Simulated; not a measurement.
# Meshes and cutoff for the phonons of AgBr (Fm-3m), part 4 of 4

Aim: how dense must the meshes and how high the cutoff be for the phonons of AgBr (Fm-3m)?

DFT PBE, scalar-relativistic, plane waves, PAW; PAW set soft_1.

So far, highest frequency on the path or at a solved wavevector (cm⁻¹): 119 in steps 3, 4 and 10. The relaxed cell has a = 5.842 Å (conventional setting).

The database entry behind the starting cell differs from later determinations by our own check (about 0.6 % short of the room-temperature cell), so it need not match the best structure at ambient conditions.

## Step 14: Another cutoff, cutoff 170 eV, q mesh 2×2×2

The cutoff is set to 170 eV on a small fixed q mesh.

input.yaml reads:

```yaml
crystal:
  lattice:
    - [0.0, 2.9208040502, 2.9208040502]
    - [2.9208040502, 0.0, 2.9208040502]
    - [2.9208040502, 2.9208040502, 0.0]
  atoms:
    - { symbol: Ag, position: [0.0, 0.0, 0.0] }
    - { symbol: Br, position: [0.5, 0.5, 0.5] }
kpoints:
  mp_grid: { grid: [8, 8, 8] }
hamiltonian:
  xc: pbe
  pseudopotentials: { kind: paw, paw: { folder: soft_1 } }
scf:
  occupations: { method: fixed }
output:
  eigenvalues: true
phonons:
  method: dfpt
  qmesh: [2, 2, 2]
  temperatures: { t_max: 1000, t_step: 50 }
  qpath:
    path:
      - [[0.0, 0.0, 0.0], [0.5, 0.0, 0.5], [0.625, 0.25, 0.625]]
      - [[0.375, 0.375, 0.75], [0.0, 0.0, 0.0], [0.5, 0.5, 0.5], [0.5, 0.25, 0.75], [0.5, 0.0, 0.5]]
    npoints: 10
basis:
  ecutwfc: 170
```

Launch:

```
$ dft run input.yaml --threads 4 --pin off --max-ram 10240MiB --backend cpu --events-out ev --progress --plain --runs-dir out
```

Numbers of over 12 decimals in the logs are rounded to 6 here.

The log of the run:

```text
Warning: basis.ecutwfc = 170 eV is below the records' recommended 420 eV, and the density's cutoff is lower with it unless basis.ecutrho_ratio is high enough to keep the records' density cutoff: compare with a run at a higher cutoff
[...]
Crystal: 2 atoms, lattice volume = 49.835 Å³
Basis set: ecut = 170 eV, 259 PW (Γ), exchange–correlation on 36×36×36 points (8 copies of the dense FFT grid, shifted against one another)
Bands: 17, of which v1, the nominal top of the filled ones, is band 13 counted from 1 (12 counted from 0)
Symmetry: 48 space group operations
k-points: 29 of 512
[...]
SCF iter   1: F=—  HF=-10352.371149 eV  |F-HF|=—  |Δ(HF+E_count)|=         —  Δρ=1.46e-1  dr2=5.46e0  ethr=3.10e-3  ⟨swp⟩=3.9  Hψ=1818  notcnv=0  defer=46
[...]
SCF iter   9: F=-10349.416834 eV  HF=-10349.416834 eV  |F-HF|=1.82e-12  |Δ(HF+E_count)|=  5.46e-12  Δρ=2.01e-8  dr2=2.02e-13  ethr=1.00e-12  ⟨swp⟩=6.9  Hψ=2413  notcnv=0
SCF 1 converged in 9 iterations: F = -10349.416834 eV  dr2 = 2.02e-13
[...]
k-points: 59 of 512 (irreducible under 8 space group operations, time reversal used)
[...]
SCF iter   1: F=—  HF=-10349.416834 eV  |F-HF|=—  |Δ(HF+E_count)|=         —  Δρ=9.96e-8  dr2=8.65e-12  ethr=3.21e-9  ⟨swp⟩=4.1  Hψ=7286  notcnv=0  defer=116
eigensolver tolerance schedule: the retry pair's looser diagonalisation over-reported the residual by 96410.34 of it (diagonalisation noise at 0.11 of the residual, at the tolerance the schedule requests for it); recorded, not acted on — ethr = c·dr2/N_el stays at c = 1.0e-1
[...]
SCF iter   2: F=-10349.416834 eV  HF=-10349.416834 eV  |F-HF|=9.09e-12  |Δ(HF+E_count)|=   5.77e-8  Δρ=1.06e-7  dr2=1.05e-11  ethr=1.00e-12  ⟨swp⟩=5.7  Hψ=3279  notcnv=0
SCF 2 converged in 2 iterations: F = -10349.416834 eV  dr2 = 1.05e-11
[...]
SCF converged after 9 iterations
Free energy (F): -10349.416834 eV
[...]
Internal energy: -10349.416834 eV  (E = F + TS)
E sigma→0 (E₀):  -10349.416834 eV
Fermi energy:    6.827898 eV
[...]
--- Band table (eV; the first three rows and the last of 29) ---
  k-point 0: bands = [... 9 lower, 3.4300, 5.6433, 5.6433, 5.6433, 8.0791, 17.3241, 17.3241, 17.3241]
  k-point 1: bands = [... 9 lower, 3.0274, 5.0130, 5.8222, 5.8222, 8.8773, 16.0451, 17.0027, 17.0027]
  k-point 2: bands = [... 9 lower, 3.6575, 4.4531, 6.2708, 6.2708, 10.2594, 14.5378, 15.7863, 15.7863]
  k-point 28: bands = [... 9 lower, 3.8370, 4.4331, 4.4331, 5.3380, 10.8511, 14.8057, 15.0824, 15.0824]
[...]
ASR residual: 3.979e-3 → 0.000e0 eV/Å²; symmetrization residual: 1.170e-5 eV/Å²
  ASR residual per site (eV/Å²): 3.98e-3 1.40e-3
  Γ frequencies (cm⁻¹): 0.00 0.00 0.00 44.29 44.29 44.29
  Unit cell's response to a homogeneous field, on a k mesh of 8×8×8: 1 representative field direction (Σ response iterations 8)
  ε∞ (high-frequency dielectric tensor):
        5.290854     0.000000    -0.000000
        0.000000     5.290854     0.000000
       -0.000000    -0.000000     5.290854
  ε⁰ (static dielectric tensor): not given — the deck does not say what the cell's rigid motions are, and on a molecule in a box or a wire the rigid rotations would enter the sum over the modes at Γ. For a crystal or a slab, whose only rigid motions are the translations, set phonons.rigid_motions: translations.
  Born effective charges Z* (e; rows j = field, columns β = displacement):
    site 0:
         1.52436   -0.00000   -0.00000
         0.00000    1.52436    0.00000
         0.00000   -0.00000    1.52436
    site 1:
        -1.52436    0.00000    0.00000
        -0.00000   -1.52436   -0.00000
         0.00000    0.00000   -1.52436
  Z* charge neutrality: 2.411e-4 e pre-enforcement
  k-mesh period / interband length: 33.0 Å / 2.23 Å = 14.82 at k = (0.0000, 0.0000, 0.0000), direct gap 2.436 eV — 14 or more, which is no proof of convergence
  optical modes at Γ without the LO–TO term, one row a degenerate level:
      ω (cm⁻¹)  modes    IR ((D/Å)²/amu)
         44.29      3             3.5037
  optical modes at Γ + LO–TO along q̂ = [1.0000, 0.0000, 0.0000]:
      ω (cm⁻¹)  modes    IR ((D/Å)²/amu)
         44.29      2             2.3358
        106.81      1             1.1679
  optical modes at Γ + LO–TO along q̂ = [0.0000, 1.0000, 0.0000]:
      ω (cm⁻¹)  modes    IR ((D/Å)²/amu)
         44.29      2             2.3358
        106.81      1             1.1679
  optical modes at Γ + LO–TO along q̂ = [0.0000, 0.0000, 1.0000]:
      ω (cm⁻¹)  modes    IR ((D/Å)²/amu)
         44.29      2             2.3358
        106.81      1             1.1679
--- Phonons (arbitrary-q DFPT): 3 irreducible q on the 2×2×2 mesh ---
[...]
interpolated dispersion: 63 rows × 6 modes
[...]
```

It took 8.6 s on 4 threads of Arm Neoverse V1, shared host; peak memory 0.46 GiB.

The run finished; it serves as a test, and its numbers are not taken as the result.

## Step 15: Another cutoff, cutoff 230 eV, q mesh 2×2×2

The cutoff is set to 230 eV on a small fixed q mesh.

Edit input.yaml of step 14 so:

```diff
@@ -27,2 +27,2 @@
 basis:
-  ecutwfc: 170
+  ecutwfc: 230
```

The log of the run:

```text
[...]
Crystal: 2 atoms, lattice volume = 49.835 Å³
Basis set: ecut = 230 eV, 411 PW (Γ), exchange–correlation on 48×48×48 points (8 copies of the dense FFT grid, shifted against one another)
Bands: 17, of which v1, the nominal top of the filled ones, is band 13 counted from 1 (12 counted from 0)
Symmetry: 48 space group operations
k-points: 29 of 512
[...]
SCF iter   1: F=—  HF=-10372.044725 eV  |F-HF|=—  |Δ(HF+E_count)|=         —  Δρ=3.31e-2  dr2=6.66e-1  ethr=3.10e-3  ⟨swp⟩=4.0  Hψ=1839  notcnv=0  defer=39
[...]
SCF iter   9: F=-10371.818901 eV  HF=-10371.818901 eV  |F-HF|=1.82e-12  |Δ(HF+E_count)|=  2.73e-11  Δρ=1.25e-8  dr2=8.84e-14  ethr=1.00e-12  ⟨swp⟩=6.2  Hψ=2338  notcnv=0
SCF 1 converged in 9 iterations: F = -10371.818901 eV  dr2 = 8.84e-14
[...]
k-points: 59 of 512 (irreducible under 8 space group operations, time reversal used)
[...]
SCF iter   2: F=-10371.818901 eV  HF=-10371.818901 eV  |F-HF|=2.36e-11  |Δ(HF+E_count)|=   4.85e-7  Δρ=1.69e-7  dr2=2.62e-11  ethr=1.00e-12  ⟨swp⟩=6.6  Hψ=3532  notcnv=0
SCF 2 converged in 2 iterations: F = -10371.818901 eV  dr2 = 2.62e-11
[...]
SCF converged after 9 iterations
Free energy (F): -10371.818901 eV
[...]
Internal energy: -10371.818901 eV  (E = F + TS)
E sigma→0 (E₀):  -10371.818901 eV
Fermi energy:    7.197876 eV
[...]
--- Band table (eV; the first three rows and the last of 29) ---
  k-point 0: bands = [... 9 lower, 4.4751, 5.5660, 5.5660, 5.5660, 8.0616, 17.2588, 17.2588, 17.2588]
  k-point 1: bands = [... 9 lower, 4.5797, 5.1651, 5.9430, 5.9430, 8.8750, 15.9700, 16.8974, 16.8974]
  k-point 2: bands = [... 9 lower, 4.6549, 5.0086, 6.5415, 6.5415, 10.1809, 14.4996, 15.6212, 15.6212]
  k-point 28: bands = [... 9 lower, 4.8640, 5.0081, 5.0081, 5.7731, 11.0371, 14.5150, 14.9927, 14.9927]
[...]
ASR residual: 3.631e-5 → 0.000e0 eV/Å²; symmetrization residual: 8.863e-6 eV/Å²
  ASR residual per site (eV/Å²): 2.37e-5 3.63e-5
  Γ frequencies (cm⁻¹): 0.00 0.00 0.00 70.18 70.18 70.18
[...]
ε∞ (high-frequency dielectric tensor):
        5.674230     0.000000    -0.000000
        0.000000     5.674230     0.000000
        0.000000     0.000000     5.674230
[...]
Born effective charges Z* (e; rows j = field, columns β = displacement):
    site 0:
         1.53286   -0.00000   -0.00000
         0.00000    1.53286    0.00000
         0.00000   -0.00000    1.53286
    site 1:
        -1.53286    0.00000    0.00000
        -0.00000   -1.53286   -0.00000
         0.00000    0.00000   -1.53286
  Z* charge neutrality: 5.436e-5 e pre-enforcement
[...]
optical modes at Γ without the LO–TO term, one row a degenerate level:
      ω (cm⁻¹)  modes    IR ((D/Å)²/amu)
         70.18      3             3.5429
  optical modes at Γ + LO–TO along q̂ = [1.0000, 0.0000, 0.0000]:
      ω (cm⁻¹)  modes    IR ((D/Å)²/amu)
         70.18      2             2.3619
        117.61      1             1.1810
  optical modes at Γ + LO–TO along q̂ = [0.0000, 1.0000, 0.0000]:
      ω (cm⁻¹)  modes    IR ((D/Å)²/amu)
         70.18      2             2.3619
        117.61      1             1.1810
  optical modes at Γ + LO–TO along q̂ = [0.0000, 0.0000, 1.0000]:
      ω (cm⁻¹)  modes    IR ((D/Å)²/amu)
         70.18      2             2.3619
        117.61      1             1.1810
--- Phonons (arbitrary-q DFPT): 3 irreducible q on the 2×2×2 mesh ---
[...]
interpolated dispersion: 63 rows × 6 modes
[...]
```

It took 12 s on 4 threads; peak memory 0.49 GiB.

The run finished; it serves as a test, and its numbers are not taken as the result.

## Step 16: Another cutoff, cutoff 290 eV, q mesh 2×2×2

The cutoff is set to 290 eV on a small fixed q mesh.

Edit input.yaml of step 15 so:

```diff
@@ -27,2 +27,2 @@
 basis:
-  ecutwfc: 230
+  ecutwfc: 290
```

The log of the run:

```text
[...]
Crystal: 2 atoms, lattice volume = 49.835 Å³
Basis set: ecut = 290 eV, 537 PW (Γ), exchange–correlation on 48×48×48 points (8 copies of the dense FFT grid, shifted against one another)
Bands: 17, of which v1, the nominal top of the filled ones, is band 13 counted from 1 (12 counted from 0)
Symmetry: 48 space group operations
k-points: 29 of 512
[...]
SCF iter   1: F=—  HF=-10374.623590 eV  |F-HF|=—  |Δ(HF+E_count)|=         —  Δρ=4.05e-2  dr2=1.11e0  ethr=3.10e-3  ⟨swp⟩=4.0  Hψ=1860  notcnv=0  defer=27
[...]
SCF iter  10: F=-10374.268200 eV  HF=-10374.268200 eV  |F-HF|=3.64e-12  |Δ(HF+E_count)|=  4.00e-11  Δρ=2.59e-8  dr2=1.32e-13  ethr=1.00e-12  ⟨swp⟩=5.4  Hψ=2170  notcnv=0
SCF 1 converged in 10 iterations: F = -10374.268200 eV  dr2 = 1.32e-13
[...]
k-points: 59 of 512 (irreducible under 8 space group operations, time reversal used)
[...]
SCF iter   2: F=-10374.268200 eV  HF=-10374.268200 eV  |F-HF|=7.28e-12  |Δ(HF+E_count)|=   2.45e-8  Δρ=1.16e-7  dr2=1.14e-11  ethr=1.00e-12  ⟨swp⟩=6.8  Hψ=3774  notcnv=0
SCF 2 converged in 2 iterations: F = -10374.268200 eV  dr2 = 1.14e-11
[...]
SCF converged after 10 iterations
Free energy (F): -10374.268200 eV
[...]
Internal energy: -10374.268200 eV  (E = F + TS)
E sigma→0 (E₀):  -10374.268200 eV
Fermi energy:    7.302183 eV
[...]
--- Band table (eV; the first three rows and the last of 29) ---
  k-point 0: bands = [... 9 lower, 4.7100, 5.5717, 5.5717, 5.5717, 8.0257, 17.2624, 17.2624, 17.2624]
  k-point 1: bands = [... 9 lower, 4.7450, 5.2123, 5.9855, 5.9855, 8.8311, 15.9387, 16.8627, 16.8627]
  k-point 2: bands = [... 9 lower, 4.8363, 5.1553, 6.6124, 6.6124, 10.1535, 14.4829, 15.5749, 15.5749]
  k-point 28: bands = [... 9 lower, 5.0664, 5.1804, 5.1804, 5.9142, 11.0417, 14.4593, 14.9889, 14.9889]
[...]
ASR residual: 3.555e-5 → 0.000e0 eV/Å²; symmetrization residual: 1.529e-6 eV/Å²
  ASR residual per site (eV/Å²): 3.55e-5 2.79e-5
  Γ frequencies (cm⁻¹): 0.00 0.00 0.00 70.61 70.61 70.61
[...]
ε∞ (high-frequency dielectric tensor):
        5.859991     0.000000    -0.000000
        0.000000     5.859991     0.000000
        0.000000     0.000000     5.859991
[...]
Born effective charges Z* (e; rows j = field, columns β = displacement):
    site 0:
         1.54328   -0.00000   -0.00000
         0.00000    1.54328    0.00000
         0.00000   -0.00000    1.54328
    site 1:
        -1.54328    0.00000    0.00000
        -0.00000   -1.54328   -0.00000
         0.00000    0.00000   -1.54328
  Z* charge neutrality: 2.363e-5 e pre-enforcement
[...]
optical modes at Γ without the LO–TO term, one row a degenerate level:
      ω (cm⁻¹)  modes    IR ((D/Å)²/amu)
         70.61      3             3.5912
  optical modes at Γ + LO–TO along q̂ = [1.0000, 0.0000, 0.0000]:
      ω (cm⁻¹)  modes    IR ((D/Å)²/amu)
         70.61      2             2.3941
        117.17      1             1.1971
  optical modes at Γ + LO–TO along q̂ = [0.0000, 1.0000, 0.0000]:
      ω (cm⁻¹)  modes    IR ((D/Å)²/amu)
         70.61      2             2.3941
        117.17      1             1.1971
  optical modes at Γ + LO–TO along q̂ = [0.0000, 0.0000, 1.0000]:
      ω (cm⁻¹)  modes    IR ((D/Å)²/amu)
         70.61      2             2.3941
        117.17      1             1.1971
--- Phonons (arbitrary-q DFPT): 3 irreducible q on the 2×2×2 mesh ---
[...]
interpolated dispersion: 63 rows × 6 modes
[...]
```

Run time: 13 s. Hardware: 4 threads; peak memory 0.49 GiB; 48 s of CPU time.

The run finished; it serves as a test, and its numbers are not taken as the result.

## Step 17: Another cutoff, cutoff 360 eV, q mesh 2×2×2

The cutoff is set to 360 eV on a small fixed q mesh.

Edit input.yaml of step 16 so:

```diff
@@ -27,2 +27,2 @@
 basis:
-  ecutwfc: 290
+  ecutwfc: 360
```

The log of the run:

```text
[...]
Crystal: 2 atoms, lattice volume = 49.835 Å³
Basis set: ecut = 360 eV, 749 PW (Γ), exchange–correlation on 54×54×54 points (8 copies of the dense FFT grid, shifted against one another)
Bands: 17, of which v1, the nominal top of the filled ones, is band 13 counted from 1 (12 counted from 0)
Symmetry: 48 space group operations
k-points: 29 of 512
[...]
optical modes at Γ + LO–TO along q̂ = [0.0000, 1.0000, 0.0000]:
      ω (cm⁻¹)  modes    IR ((D/Å)²/amu)
         67.87      2             2.4023
        115.41      1             1.2011
  optical modes at Γ + LO–TO along q̂ = [0.0000, 0.0000, 1.0000]:
      ω (cm⁻¹)  modes    IR ((D/Å)²/amu)
         67.87      2             2.4023
        115.41      1             1.2011
--- Phonons (arbitrary-q DFPT): 3 irreducible q on the 2×2×2 mesh ---
[...]
interpolated dispersion: 63 rows × 6 modes
[...]
[key lines of the parts left out:]
SCF converged after 10 iterations
Free energy (F): -10374.438224 eV
Fermi energy:    7.321962 eV
```

Wall time 19 s (4 threads); peak memory 0.55 GiB.

The highest optical mode at the zone centre (no LO-TO term) is 67.9 cm⁻¹, +0.2 cm⁻¹ against the base run.

## Step 18: Another cutoff, cutoff 550 eV, q mesh 2×2×2

The cutoff is set to 550 eV on a small fixed q mesh.

Edit input.yaml of step 17 so:

```diff
@@ -27,2 +27,2 @@
 basis:
-  ecutwfc: 360
+  ecutwfc: 550
```

The log of the run:

```text
[...]
Crystal: 2 atoms, lattice volume = 49.835 Å³
Basis set: ecut = 550 eV, 1459 PW (Γ), exchange–correlation on 64×64×64 points (8 copies of the dense FFT grid, shifted against one another)
Bands: 17, of which v1, the nominal top of the filled ones, is band 13 counted from 1 (12 counted from 0)
Symmetry: 48 space group operations
k-points: 29 of 512
[...]
optical modes at Γ + LO–TO along q̂ = [0.0000, 1.0000, 0.0000]:
      ω (cm⁻¹)  modes    IR ((D/Å)²/amu)
         67.61      2             2.4004
        115.09      1             1.2002
  optical modes at Γ + LO–TO along q̂ = [0.0000, 0.0000, 1.0000]:
      ω (cm⁻¹)  modes    IR ((D/Å)²/amu)
         67.61      2             2.4004
        115.09      1             1.2002
--- Phonons (arbitrary-q DFPT): 3 irreducible q on the 2×2×2 mesh ---
[...]
interpolated dispersion: 63 rows × 6 modes
[...]
[key lines of the parts left out:]
SCF converged after 10 iterations
Free energy (F): -10374.443897 eV
Fermi energy:    7.320291 eV
```

The job ended after 41 s (4 threads; peak memory 0.71 GiB; 2.6 min of CPU time).

Frequencies (cm⁻¹) solved at each irreducible wavevector; negative means imaginary. Frequencies by wavevector, by row:

```
q in reciprocal lattice units  star  mode 1  mode 2  mode 3  mode 4  mode 5  mode 6
                        0 0 0     1       0       0       0    67.6    67.6    67.6
                     0 0 -0.5     4    14.2    14.2    54.6    54.6    88.8     119
                  0 -0.5 -0.5     3    30.5    30.5    44.7    91.5    91.5   115.2
```

The highest optical mode at the zone centre (no LO-TO term) is 67.6 cm⁻¹, -0.0 cm⁻¹ against the base run.

## Step 19: Results

```json
{
  "mean frequency, q mesh 2×2×2": "64.1 cm⁻¹",
  "mean frequency, q mesh 3×3×3": "65.8 cm⁻¹",
  "mean frequency, q mesh 6×6×6": "66.1 cm⁻¹",
  "highest optical mode at the zone centre (no LO-TO term), k-mesh 2×2×2": "-75.4 cm⁻¹",
  "highest optical mode at the zone centre (no LO-TO term), k-mesh 4×4×4": "65.8 cm⁻¹",
  "highest optical mode at the zone centre (no LO-TO term), k-mesh 6×6×6": "67.6 cm⁻¹",
  "highest optical mode at the zone centre (no LO-TO term), k-mesh 8×8×8": "67.6 cm⁻¹",
  "highest optical mode at the zone centre (no LO-TO term), k-mesh 12×12×12": "67.7 cm⁻¹",
  "highest optical mode at the zone centre (no LO-TO term), cutoff 170 eV": "44.3 cm⁻¹",
  "highest optical mode at the zone centre (no LO-TO term), cutoff 230 eV": "70.2 cm⁻¹",
  "highest optical mode at the zone centre (no LO-TO term), cutoff 290 eV": "70.6 cm⁻¹",
  "highest optical mode at the zone centre (no LO-TO term), cutoff 360 eV": "67.9 cm⁻¹",
  "highest optical mode at the zone centre (no LO-TO term), cutoff 550 eV": "67.6 cm⁻¹"
}
```

**Reading.** Over the whole q mesh series, coarse runs included, the mean frequency runs from 64.1 to 66.1 cm⁻¹; from 3×3×3 on it stays within 0.3 cm⁻¹ of the finest run (6×6×6), against a tolerance of 1.0. The k mesh changes along this series too, so part of the change is its. Over the whole k mesh series, coarse runs included, the lowest mode on the q mesh (acoustic modes at Γ apart) runs from -157.5 to 14.7 cm⁻¹; from 8×8×8 on all solved modes stay within 0.5 cm⁻¹ of the finest run (12×12×12), against a tolerance of 1.2. Over the whole cutoff series, coarse runs included, the lowest mode on the q mesh (acoustic modes at Γ apart) runs from -79.0 to 24.3 cm⁻¹; from 360 eV on all solved modes stay within 0.6 cm⁻¹ of the finest run (550 eV), against a tolerance of 1.2. All runs share the cell relaxed at the base settings, which is not exactly at rest under another k mesh or cutoff. These are harmonic frequencies at zero temperature: anharmonic shifts, linewidths and thermal expansion are left out.

[Logs are printed without paths, hosts, clocks, repeated set-up lines and the standing remarks that a program may print on its own settings, such as how far it seeks lower states.]

[Hosts, paths, dates, database ids (printed as entryN), source tags and the programs' standing remarks are cut or masked in the printed files.]
